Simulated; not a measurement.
In doubt: masses and optical values from hybrid runs of this build are listed as unsure (in some of the runs), which bears on the screening that GW takes from such a start.

Two G0W0 runs on KNbO3 (P4mm).

```
K Nb O
1.0
     3.99600    0.00000    0.00000
     0.00000    3.99600    0.00000
     0.00000    0.00000    4.06300
K Nb O
1 1 3
Direct
  0.00000 0.00000 0.01800
  0.50000 0.50000 0.50000
  0.50000 0.50000 0.04400
  0.50000 0.00000 0.54000
  0.00000 0.50000 0.54000
```

The cell and positions come from the Crystallography Open Database and are kept as given unless a step says otherwise. PAW set soft_2, made with PBE.

The first (start LDA, 4×4×4 mesh, 513 empty bands, screening to 230 eV, plasmon pole; 1 × NVIDIA H100 80GB HBM3 (shared by 6 runs) with 2 threads of AMD EPYC 7R13 (Zen 3), shared host) gave, on its mesh: starting gap 1.50 eV, G0W0 gap 2.82 eV, RPA ε∞ (mean) 5.81, 20 s.

The second gave: starting gap 3.60 eV, G0W0 gap 3.45 eV, RPA ε∞ (mean) 3.91, 53 s.

**Question.** What was changed in the input? Choose among start, files, mesh, bands and cutoff, frequency model or another key.

Changed: start from LDA to PBE0 and frequency model from plasmon pole to contour deformation. A jump of this size in the start, with ε∞ moving the other way, marks another functional. Other changes could give like numbers; this is the one that was made.

Limits: not at the basis limit; no spin-orbit coupling; coarse k mesh.

[Paths, hosts, dates, memory and timing lines, banners, echoed tables and standing remarks are left out of the program output.]

[Logs are printed without paths, hosts, clocks, repeated set-up lines and the standing remarks that a program may print on its own settings, such as how far it seeks lower states.]

[Runs of the session that timed out or met a known fault of the program may be left out.]

[Cells called generated may have been cut or substituted from an entry of the Crystallography Open Database or the Materials Project.]

[Hosts, paths, dates, database ids (printed as entryN), source tags and the programs' standing remarks are cut or masked in the printed files.]
